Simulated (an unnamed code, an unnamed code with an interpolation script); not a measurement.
An input for the unnamed code (Zr3N4 (I-43d)):

```yaml
crystal:
  lattice:
    - [-3.37, 3.37, 3.37]
    - [3.37, -3.37, 3.37]
    - [3.37, 3.37, -3.37]
  atoms:
    - { symbol: Zr, position: [0.25, 0.625, 0.375] }
    - { symbol: Zr, position: [0.375, 0.25, 0.625] }
    - { symbol: Zr, position: [0.75, 0.875, 0.125] }
    - { symbol: Zr, position: [0.125, 0.75, 0.875] }
    - { symbol: Zr, position: [0.625, 0.375, 0.25] }
    - { symbol: Zr, position: [0.875, 0.125, 0.75] }
    - { symbol: "N", position: [0.126, 0.126, 0.126] }
    - { symbol: "N", position: [0.874, 0.5, 0.0] }
    - { symbol: "N", position: [0.5, 0.0, 0.374] }
    - { symbol: "N", position: [0.0, 0.874, 0.5] }
    - { symbol: "N", position: [0.374, 0.5, 0.0] }
    - { symbol: "N", position: [0.626, 0.626, 0.626] }
    - { symbol: "N", position: [0.0, 0.374, 0.5] }
    - { symbol: "N", position: [0.5, 0.0, 0.874] }
kpoints:
  mp_grid: { grid: [2, 2, 2] }
hamiltonian:
  xc: lda
  pseudopotentials: { kind: paw, paw: { folder: soft_1 }, xc_functional: pbe }
scf:
  occupations: { method: fixed }
gw:
  n_empty_bands: 638
  ecut_chi: 150.0
  qp_bands: [v24, c8]
  screening: { model: contour_deformation }
```

```sh
dft run input.yaml --threads 3 --pin off --max-ram 92160MiB --backend cuda --events-out ev --progress --plain --runs-dir out --devices 1 --max-vram 13GiB
```

Q: Estimate wall time and host memory on 1 × NVIDIA H100 80GB HBM3 (shared by 6 runs) with 3 threads of AMD EPYC 7R13 (Zen 3), shared host.

It took 23 s; on shared hardware allow 12 s to 47 s. Peak host memory was 1.4 GiB. The sizes that set the cost: 3043 plane waves a state, 3 irreducible k points, 694 bands summed, 627 plane waves in the screening and 8 SCF cycles.

The screening grows as filled bands × empty bands × pairs of k points, times the square of the screening basis for the matrix.

[Paths, hosts, dates, memory and timing lines, banners, echoed tables and standing remarks are left out of the program output.]

[Logs are printed without paths, hosts, clocks, repeated set-up lines and the standing remarks that a program may print on its own settings, such as how far it seeks lower states.]

[Runs of the session that timed out or met a known fault of the program may be left out.]

[Hosts, paths, dates, database ids (printed as entryN), source tags and the programs' standing remarks are cut or masked in the printed files.]
